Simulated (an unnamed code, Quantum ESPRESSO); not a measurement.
# PrTe (Fm-3m): zone-centre phonons

Wanted: the vibrations of PrTe (Fm-3m) at Γ, by two programs.

Calculated with Quantum ESPRESSO 7.5; DFT PBEsol, scalar-relativistic, plane waves, PseudoDojo norm-conserving, 4f in core pseudopotentials.

### 1. Set-up

It takes space group Fm-3m (No. 225, cubic). The conventional cell has a = 6.317 Å, b = 6.317 Å, c = 6.317 Å, α = 90.00°, β = 90.00°, γ = 90.00°. Nearest to Pr lie 6 Te at 3.16 Å. Nearest to Te lie 6 Pr at 3.16 Å. Farther neighbours and most contacts between anions are not listed.

Structure file:

```cif
data_structure
_symmetry_space_group_name_H-M 'P 1'
_symmetry_Int_Tables_number 1
_cell_length_a 4.4669
_cell_length_b 4.4669
_cell_length_c 4.4669
_cell_angle_alpha 60.000
_cell_angle_beta 60.000
_cell_angle_gamma 60.000
_cell_volume 63.03
loop_
_atom_site_label
_atom_site_type_symbol
_atom_site_fract_x
_atom_site_fract_y
_atom_site_fract_z
_atom_site_occupancy
Pr1 Pr 0.00000 0.00000 0.00000 1
Te2 Te 0.50000 0.50000 0.50000 1
```

### 2. A probe with smearing

Before anything dear is run, a loose run with smearing shows whether this is a metal and how far the cell is from rest.

Contents of probe.in:

```
&control
   calculation = 'scf'
   prefix = 'x'
   outdir = './tmp'
   pseudo_dir = './pseudo'
   tprnfor = .true.
   tstress = .true.
   verbosity = 'high'
/
&system
   ibrav = 2
   celldm(1) = 11.93777787
   nat = 2
   ntyp = 2
   ecutwfc = 68.0
   input_dft = 'pbesol'
   occupations = 'smearing'
   smearing = 'gaussian'
   degauss = 0.01
/
&electrons
   conv_thr = 1.0d-07
   mixing_beta = 0.7
   electron_maxstep = 100
/
ATOMIC_SPECIES
 Pr    140.9077  Pr.upf
 Te    127.6000  Te.upf
ATOMIC_POSITIONS crystal
 Pr     0.000000000   0.000000000   0.000000000
 Te     0.500000000   0.500000000   0.500000000
K_POINTS automatic
 6 6 6 0 0 0
```

Launch:

```sh
$ OMP_NUM_THREADS=1 mpirun -n 4 pw.x -nk 4 -in probe.in > probe.out
```

The log of the run:

```text
[banners, grids, parts of the stress and lines that vanish by symmetry left out]
Program PWSCF v.7.5
     IMPORTANT: XC functional enforced from input :
     Exchange-correlation= PBESOL
                           (   1   4  10   8   0   0   0)
[...]
kinetic-energy cutoff     =      68.0000  Ry
     charge density cutoff     =     272.0000  Ry
     scf convergence threshold =      1.0E-07
[...]
Exchange-correlation= PBESOL
                           (   1   4  10   8   0   0   0)
[...]
48 Sym. Ops., with inversion, found
[...]
(     0          1          0      )
                  (     0          0          1      )
[...]
(  0.0000000  1.0000000  0.0000000 )
                  (  0.0000000  0.0000000  1.0000000 )
[...]
(     1          0         -1      )
[...]
(  0.0000000 -1.0000000  0.0000000 )
[...]
(     0          1         -1      )
                  (     0          1          0      )
[...]
( -1.0000000  0.0000000  0.0000000 )
                  (  0.0000000  1.0000000  0.0000000 )
[...]
number of k points=    16  Gaussian smearing, width (Ry)=  0.0100
[...]
End of self-consistent calculation
[...]
the Fermi energy is    12.1158 ev
!    total energy              =    -283.12955048 Ry
[...]
convergence has been achieved in   6 iterations
[...]
atom    1 type  1   force =     0.00000000    0.00000000    0.00000000
     atom    2 type  2   force =     0.00000000    0.00000000    0.00000000
[...]
Total force =     0.000000     Total SCF correction =     0.000000
[...]
total   stress  (Ry/bohr**3)                   (kbar)     P=       -4.62
[...]
XML data file, charge density, pseudopotentials, collected wavefunctions

   JOB DONE.
```

Elapsed: 5.4 s, on 4 MPI ranks of Arm Neoverse V1, shared host; 21 s of CPU time.

Read from the output:

```
volume per atom   : 31.51 Å³
pressure          : -0.462 GPa
gap on the k-mesh : 0 eV
```

No gap opens on this mesh, so smearing is kept; the start stands at -0.46 GPa.

### 3. Relaxation

Frequencies change by per cents with a per cent of volume, so the structure is first brought to rest at this level of theory.

Contents of relax.in:

```
&control
   calculation = 'vc-relax'
   prefix = 'x'
   outdir = './tmp'
   pseudo_dir = './pseudo'
   tprnfor = .true.
   tstress = .true.
   forc_conv_thr = 2.0d-05
   etot_conv_thr = 1.0d-07
   nstep = 40
/
&system
   ibrav = 2
   celldm(1) = 11.93777787
   nat = 2
   ntyp = 2
   ecutwfc = 68.0
   input_dft = 'pbesol'
   occupations = 'smearing'
   smearing = 'mv'
   degauss = 0.02
/
&electrons
   conv_thr = 1.0d-11
   mixing_beta = 0.7
   electron_maxstep = 100
/
&ions
/
&cell
   press_conv_thr = 0.1
/
ATOMIC_SPECIES
 Pr    140.9077  Pr.upf
 Te    127.6000  Te.upf
ATOMIC_POSITIONS crystal
 Pr     0.000000000   0.000000000   0.000000000
 Te     0.500000000   0.500000000   0.500000000
K_POINTS automatic
 8 8 8 0 0 0
```

Launch:

```sh
$ OMP_NUM_THREADS=1 mpirun -n 4 pw.x -nk 4 -in relax.in > relax.out
```

The log of the run:

```text
[banners, grids, parts of the stress and lines that vanish by symmetry left out]
[banner, memory and clock lines left out]
Program PWSCF v.7.5

[...]
Exchange-correlation= PBESOL
                           (   1   4  10   8   0   0   0)
[...]
kinetic-energy cutoff     =      68.0000  Ry
     charge density cutoff     =     272.0000  Ry
     scf convergence threshold =      1.0E-11
[...]
energy convergence thresh.=      1.0E-07
     force convergence thresh. =      2.0E-05
     press convergence thresh. =      1.0E-01
     Exchange-correlation= PBESOL
                           (   1   4  10   8   0   0   0)
[...]
48 Sym. Ops., with inversion, found
[...]
number of k points=    29  Marzari-Vanderbilt smearing, width (Ry)=  0.0200
[...]
End of self-consistent calculation
[...]
the Fermi energy is    12.1060 ev
!    total energy              =    -283.12836918 Ry
[...]
convergence has been achieved in   8 iterations
[...]
atom    1 type  1   force =     0.00000000    0.00000000    0.00000000
     atom    2 type  2   force =     0.00000000    0.00000000    0.00000000
     Total force =     0.000000     Total SCF correction =     0.000000
[...]
total   stress  (Ry/bohr**3)                   (kbar)     P=       -4.65
[...]
number of bfgs steps    =   0
[...]
CELL_PARAMETERS (alat= 11.93777787)
[...]
ATOMIC_POSITIONS (crystal)
Pr               0.0000000000        0.0000000000        0.0000000000
Te               0.5000000000        0.5000000000        0.5000000000
[...]
New effective cutoffs (rho, wfc):  271.91   68.09
[...]
End of self-consistent calculation
[...]
the Fermi energy is    12.1387 ev
!    total energy              =    -283.12839529 Ry
[...]
convergence has been achieved in   5 iterations
[...]
atom    1 type  1   force =     0.00000000    0.00000000   -0.00000000
     atom    2 type  2   force =     0.00000000   -0.00000000    0.00000000
     Total force =     0.000000     Total SCF correction =     0.000000
[...]
total   stress  (Ry/bohr**3)                   (kbar)     P=       -2.98
[...]
number of bfgs steps    =   1
[...]
CELL_PARAMETERS (alat= 11.93777787)
[...]
ATOMIC_POSITIONS (crystal)
Pr              -0.0000000000        0.0000000000        0.0000000000
Te               0.5000000000        0.5000000000        0.5000000000
[...]
New effective cutoffs (rho, wfc):  272.56   68.26
[...]
End of self-consistent calculation
[...]
the Fermi energy is    12.1877 ev
!    total energy              =    -283.12841299 Ry
[...]
convergence has been achieved in   7 iterations
[...]
atom    1 type  1   force =     0.00000000    0.00000000    0.00000000
     atom    2 type  2   force =    -0.00000000    0.00000000   -0.00000000
     Total force =     0.000000     Total SCF correction =     0.000000
[...]
total   stress  (Ry/bohr**3)                   (kbar)     P=       -0.47
[...]
number of bfgs steps    =   2
[...]
CELL_PARAMETERS (alat= 11.93777787)
[...]
ATOMIC_POSITIONS (crystal)
[...]
New effective cutoffs (rho, wfc):  272.68   68.29
[...]
End of self-consistent calculation
[...]
the Fermi energy is    12.1968 ev
!    total energy              =    -283.12841343 Ry
[...]
convergence has been achieved in   7 iterations
[...]
atom    1 type  1   force =    -0.00000000    0.00000000   -0.00000000
     atom    2 type  2   force =    -0.00000000    0.00000000   -0.00000000
     Total force =     0.000000     Total SCF correction =     0.000000
[...]
total   stress  (Ry/bohr**3)                   (kbar)     P=        0.00
[...]
number of bfgs steps    =   3
[...]
small trust_radius: resetting bfgs history
[...]
CELL_PARAMETERS (alat= 11.93777787)
[...]
ATOMIC_POSITIONS (crystal)
[...]
New effective cutoffs (rho, wfc):  272.68   68.29
[...]
End of self-consistent calculation
[...]
the Fermi energy is    12.1968 ev
!    total energy              =    -283.12841343 Ry
[...]
convergence has been achieved in   1 iterations
[...]
atom    1 type  1   force =     0.00000000    0.00000000    0.00000000
     atom    2 type  2   force =     0.00000000    0.00000000    0.00000000
     Total force =     0.000000     Total SCF correction =     0.000000
[...]
total   stress  (Ry/bohr**3)                   (kbar)     P=       -0.00
[...]
bfgs converged in   5 scf cycles and   4 bfgs steps
[...]
End of BFGS Geometry Optimization
     Final enthalpy           =    -283.1284134287 Ry
     File ./tmp/x.bfgs deleted, as requested
[...]
CELL_PARAMETERS (alat= 11.93777787)
[...]
ATOMIC_POSITIONS (crystal)
Pr              -0.0000000000       -0.0000000000        0.0000000000
Te               0.5000000000        0.5000000000        0.5000000000
[...]
Final scf calculation at the relaxed structure.
[...]
kinetic-energy cutoff     =      68.0000  Ry
     charge density cutoff     =     272.0000  Ry
     scf convergence threshold =      1.0E-13
[...]
press convergence thresh. =      1.0E-01
     Exchange-correlation= PBESOL
                           (   1   4  10   8   0   0   0)
[...]
48 Sym. Ops., with inversion, found
[...]
number of k points=    29  Marzari-Vanderbilt smearing, width (Ry)=  0.0200
[...]
c_bands:  1 eigenvalues not converged
     c_bands:  1 eigenvalues not converged
[...]
End of self-consistent calculation
[...]
the Fermi energy is    12.1968 ev
!    total energy              =    -283.12835402 Ry
[...]
convergence has been achieved in  10 iterations
[...]
atom    1 type  1   force =     0.00000000   -0.00000000    0.00000000
     atom    2 type  2   force =     0.00000000    0.00000000    0.00000000
     Total force =     0.000000     Total SCF correction =     0.000000
[...]
total   stress  (Ry/bohr**3)                   (kbar)     P=       -0.42
[...]
XML data file, charge density, pseudopotentials, collected wavefunctions
```

The job ended after 52 s (4 MPI ranks).

The steps of the relaxation:

```csv
step,energy less that of the first step (eV),largest force (eV/Å),pressure (GPa),volume (Å³)
1,0.0000,0.0000,-0.47,63.03
2,-0.0004,0.0000,-0.30,62.88
3,-0.0006,0.0000,-0.05,62.65
4,-0.0006,0.0000,0.00,62.61
5,-0.0006,0.0000,0.00,62.61
6,0.0002,0.0000,-0.04,62.61
```

```csv
"conventional cell, symmetrised",before,after,change
a (Å),6.317,6.303,-0.2 %
b (Å),6.317,6.303,-0.2 %
c (Å),6.317,6.303,-0.2 %
volume (Å³/atom),31.51,31.31,-0.7 %
```

The relaxed structure:

```
Pr Te
1.0
    -3.15167    0.00000    3.15167
     0.00000    3.15167    3.15167
    -3.15167    3.15167    0.00000
Pr Te
1 1
Direct
  0.00000 0.00000 0.00000
  0.50000 0.50000 0.50000
```

The last row of the table of steps is pw.x's closing run on a basis chosen anew for the final cell, so its energy can jump.

Numbers from this step:

```yaml
volume_per_atom: 31.31 Å³
pressure: -0.042 GPa
```

The volume changes by -0.7 % from the cell with which this run began.

### 4. Ground state

Perturbation theory inherits every error of the wavefunctions, so the threshold is set near the limit of the arithmetic. Smearing stays on, as the first look found no gap above 0.3 eV.

Contents of scf.in:

```
&control
   calculation = 'scf'
   prefix = 'x'
   outdir = './tmp'
   pseudo_dir = './pseudo'
   tprnfor = .true.
   tstress = .true.
/
&system
   ibrav = 2
   celldm(1) = 11.91160379
   nat = 2
   ntyp = 2
   ecutwfc = 68.0
   input_dft = 'pbesol'
   occupations = 'smearing'
   smearing = 'mv'
   degauss = 0.02
/
&electrons
   conv_thr = 1.0d-12
   mixing_beta = 0.7
   electron_maxstep = 100
/
ATOMIC_SPECIES
 Pr    140.9077  Pr.upf
 Te    127.6000  Te.upf
ATOMIC_POSITIONS crystal
 Pr     0.000000000   0.000000000   0.000000000
 Te     0.500000000   0.500000000   0.500000000
K_POINTS automatic
 8 8 8 0 0 0
```

Launch:

```sh
$ OMP_NUM_THREADS=1 mpirun -n 4 pw.x -nk 4 -in scf.in > scf.out
```

The log of the run:

```text
[banners, grids, parts of the stress and lines that vanish by symmetry left out]
[banner, memory and clock lines left out]
Program PWSCF v.7.5

[...]
Exchange-correlation= PBESOL
                           (   1   4  10   8   0   0   0)
[...]
kinetic-energy cutoff     =      68.0000  Ry
     charge density cutoff     =     272.0000  Ry
     scf convergence threshold =      1.0E-12
[...]
Exchange-correlation= PBESOL
                           (   1   4  10   8   0   0   0)
[...]
48 Sym. Ops., with inversion, found
[...]
number of k points=    29  Marzari-Vanderbilt smearing, width (Ry)=  0.0200
[...]
End of self-consistent calculation
[...]
the Fermi energy is    12.1968 ev
!    total energy              =    -283.12835402 Ry
[...]
convergence has been achieved in  10 iterations
[...]
atom    1 type  1   force =     0.00000000   -0.00000000    0.00000000
     atom    2 type  2   force =     0.00000000   -0.00000000    0.00000000
     Total force =     0.000000     Total SCF correction =     0.000000
[...]
total   stress  (Ry/bohr**3)                   (kbar)     P=       -0.42
[...]
XML data file, charge density, pseudopotentials, collected wavefunctions
```

The job ended after 13 s (4 MPI ranks).

The cell stands at -0.042 GPa, close enough for phonons.

### 5. Zone-centre response

At q = 0 one unit cell holds all displacements; symmetry groups them into irreducible representations that are solved one by one. With smeared occupations no response to a homogeneous field can be asked.

Contents of ph.in:

```
phonons
&inputph
   prefix = 'x'
   outdir = './tmp'
   fildyn = 'g.dyn'
   tr2_ph = 1.0d-18
   alpha_mix(1) = 0.4
   nmix_ph = 8
/
0.000000000 0.000000000 0.000000000
```

Launch:

```sh
$ OMP_NUM_THREADS=1 mpirun -n 4 ph.x -nk 4 -in ph.in > ph.out
```

The log of the run:

```text
[banners, grids, parts of the stress and lines that vanish by symmetry left out]
[banner, memory and clock lines left out]
Program PHONON v.7.5

     ./tmp/x.save/

     IMPORTANT: XC functional enforced from input :
     Exchange-correlation= PBESOL
                           (   1   4  10   8   0   0   0)
     Any further DFT definition will be discarded
     Please, verify this is what you really want

     G-vector sticks info

     Reading collected, re-writing distributed wavefunctions in ./tmp/

     Number and degeneracy of irreps per q-point
       N         xq(1)         xq(2)         xq(3)   N irreps
       1   0.000000000   0.000000000   0.000000000       2
        3   3

     Calculation of q =    0.0000000   0.0000000   0.0000000

Possibly too few bands at point    1   0.00000   0.00000   0.00000

     phonons

     bravais-lattice index     =            2
     lattice parameter (alat)  =      11.9116  a.u.
     unit-cell volume          =     422.5234 (a.u.)^3
     number of atoms/cell      =            2
     number of atomic types    =            2
     kinetic-energy cut-off    =      68.0000  Ry
     charge density cut-off    =     272.0000  Ry
     convergence threshold     =      1.0E-18
     beta                      =       0.4000
     number of iterations used =            8
     Exchange-correlation= PBESOL
                           (   1   4  10   8   0   0   0)

     celldm(1)=   11.91160  celldm(2)=    0.00000  celldm(3)=    0.00000
     celldm(4)=    0.00000  celldm(5)=    0.00000  celldm(6)=    0.00000

     crystal axes: (cart. coord. in units of alat)
               a(1) = ( -0.5000  0.0000  0.5000 )
               a(2) = (  0.0000  0.5000  0.5000 )
               a(3) = ( -0.5000  0.5000  0.0000 )

     reciprocal axes: (cart. coord. in units 2 pi/alat)
               b(1) = ( -1.0000 -1.0000  1.0000 )
               b(2) = (  1.0000  1.0000  1.0000 )
               b(3) = ( -1.0000  1.0000 -1.0000 )

     Atoms inside the unit cell:

     Cartesian axes

     site n.  atom      mass           positions (alat units)
        1  Pr    140.9077   tau(    1) = (    0.00000    0.00000    0.00000  )
        2  Te    127.6000   tau(    2) = (   -0.50000    0.50000    0.50000  )

     Computing dynamical matrix for
                    q = (   0.0000000   0.0000000   0.0000000 )

     49 Sym.Ops. (with q -> -q+G )

     G cutoff =  977.5740  (  31951 G-vectors)     FFT grid: ( 45, 45, 45)

     number of k points=    29  Marzari-Vanderbilt smearing, width (Ry)=  0.0200
                       cart. coord. in units 2pi/alat
        k(    1) = (   0.0000000   0.0000000   0.0000000), wk =   0.0039062
        k(    2) = (  -0.1250000   0.1250000  -0.1250000), wk =   0.0312500
        k(    3) = (  -0.2500000   0.2500000  -0.2500000), wk =   0.0312500
        [... further k-points left out ...]

     PseudoPot. # 1 for Pr read from file:
     ./pseudo/Pr.upf
     Pseudo is Norm-conserving + core correction, Zval = 11.0
     Using radial grid of 1772 points,  7 beta functions with:
                l(1) =   0
                l(2) =   0
                l(3) =   1
                l(4) =   1
                l(5) =   2
                l(6) =   2
                l(7) =   3

     PseudoPot. # 2 for Te read from file:
     ./pseudo/Te.upf
     Pseudo is Norm-conserving + core correction, Zval = 16.0
     Using radial grid of 1294 points,  6 beta functions with:
                l(1) =   0
                l(2) =   0
                l(3) =   1
                l(4) =   1
                l(5) =   2
                l(6) =   2

     Mode symmetry, O_h (m-3m)  point group:

     Atomic displacements:
     There are    2 irreducible representations

     Representation     1      3 modes -  To be done

     Representation     2      3 modes -  To be done

     Alpha used in Ewald sum =   2.6000

     Representation #   1 modes #   1   2   3

     Self-consistent Calculation
      thresh= 1.000E-02 alpha_mix =  0.400 |ddv_scf|^2 =  2.925E-06
      thresh= 1.710E-04 alpha_mix =  0.400 |ddv_scf|^2 =  4.362E-08
      thresh= 2.089E-05 alpha_mix =  0.400 |ddv_scf|^2 =  2.070E-09
      thresh= 4.550E-06 alpha_mix =  0.400 |ddv_scf|^2 =  2.252E-10
      thresh= 1.501E-06 alpha_mix =  0.400 |ddv_scf|^2 =  1.258E-12
      thresh= 1.122E-07 alpha_mix =  0.400 |ddv_scf|^2 =  2.015E-13
      thresh= 4.489E-08 alpha_mix =  0.400 |ddv_scf|^2 =  7.234E-15
      thresh= 8.505E-09 alpha_mix =  0.400 |ddv_scf|^2 =  7.763E-17
      thresh= 8.811E-10 alpha_mix =  0.400 |ddv_scf|^2 =  4.480E-18
      thresh= 2.117E-10 alpha_mix =  0.400 |ddv_scf|^2 =  1.779E-19

     End of self-consistent calculation

     Convergence has been achieved

     Representation #   2 modes #   4   5   6

     Self-consistent Calculation
      thresh= 1.000E-02 alpha_mix =  0.400 |ddv_scf|^2 =  3.555E-07
      thresh= 5.963E-05 alpha_mix =  0.400 |ddv_scf|^2 =  1.718E-08
      thresh= 1.311E-05 alpha_mix =  0.400 |ddv_scf|^2 =  7.606E-10
      thresh= 2.758E-06 alpha_mix =  0.400 |ddv_scf|^2 =  5.668E-11
      thresh= 7.529E-07 alpha_mix =  0.400 |ddv_scf|^2 =  7.712E-13
      thresh= 8.782E-08 alpha_mix =  0.400 |ddv_scf|^2 =  1.965E-14
      thresh= 1.402E-08 alpha_mix =  0.400 |ddv_scf|^2 =  1.337E-15
      thresh= 3.656E-09 alpha_mix =  0.400 |ddv_scf|^2 =  3.252E-17
      thresh= 5.703E-10 alpha_mix =  0.400 |ddv_scf|^2 =  1.268E-18
      thresh= 1.126E-10 alpha_mix =  0.400 |ddv_scf|^2 =  6.796E-20

     End of self-consistent calculation

     Convergence has been achieved

     Number of q in the star =    1
     List of q in the star:
          1   0.000000000   0.000000000   0.000000000

     Diagonalizing the dynamical matrix

     q = (    0.000000000   0.000000000   0.000000000 )

 **************************************************************************
     freq (    1) =      -0.082262 [THz] =      -2.743968 [cm-1]
     freq (    2) =      -0.082262 [THz] =      -2.743968 [cm-1]
     freq (    3) =      -0.082262 [THz] =      -2.743968 [cm-1]
     freq (    4) =       4.665437 [THz] =     155.622233 [cm-1]
     freq (    5) =       4.665437 [THz] =     155.622233 [cm-1]
     freq (    6) =       4.665437 [THz] =     155.622233 [cm-1]
 **************************************************************************

     Mode symmetry, O_h (m-3m)  point group:

     freq (   1-   3) =         -2.7  [cm-1]   --> T_1u G_15  G_4- I
     freq (   4-   6) =        155.6  [cm-1]   --> T_1u G_15  G_4- I
```

Wall time 3.9 min (4 MPI ranks).

This step gave:

- largest acoustic frequency at the zone centre before the sum rule: -2.74 cm⁻¹
- highest optical zone-centre mode (no LO-TO term): 155.6 cm⁻¹
- lowest optical zone-centre mode: 155.6 cm⁻¹

Optical modes; normalised displacements of the dynamical-matrix file. The modes at Γ (shares of kinetic energy by element, %):

```csv
mode,frequency (cm⁻¹),symmetry,Pr %,Te %
1,155.6,T1u,48,52
2,155.6,T1u,48,52
3,155.6,T1u,48,52
```

Displacements in mode 1 (155.6 cm⁻¹), the largest set to 1:
```
Pr1 -0.04 -0.91  0.74
Te2  0.04  1.00 -0.81
```

The acoustic modes at Γ come out as far as 2.7 cm⁻¹ from zero, where they should vanish, a small numerical error.

(Part 1 of 2 ends here.)

[Host names and launcher messages were left out of these logs when they were recorded.]

[Logs are printed without paths, hosts, clocks, repeated set-up lines and the standing remarks that a program may print on its own settings, such as how far it seeks lower states.]

[Hosts, paths, dates, database ids (printed as entryN), source tags and the programs' standing remarks are cut or masked in the printed files.]
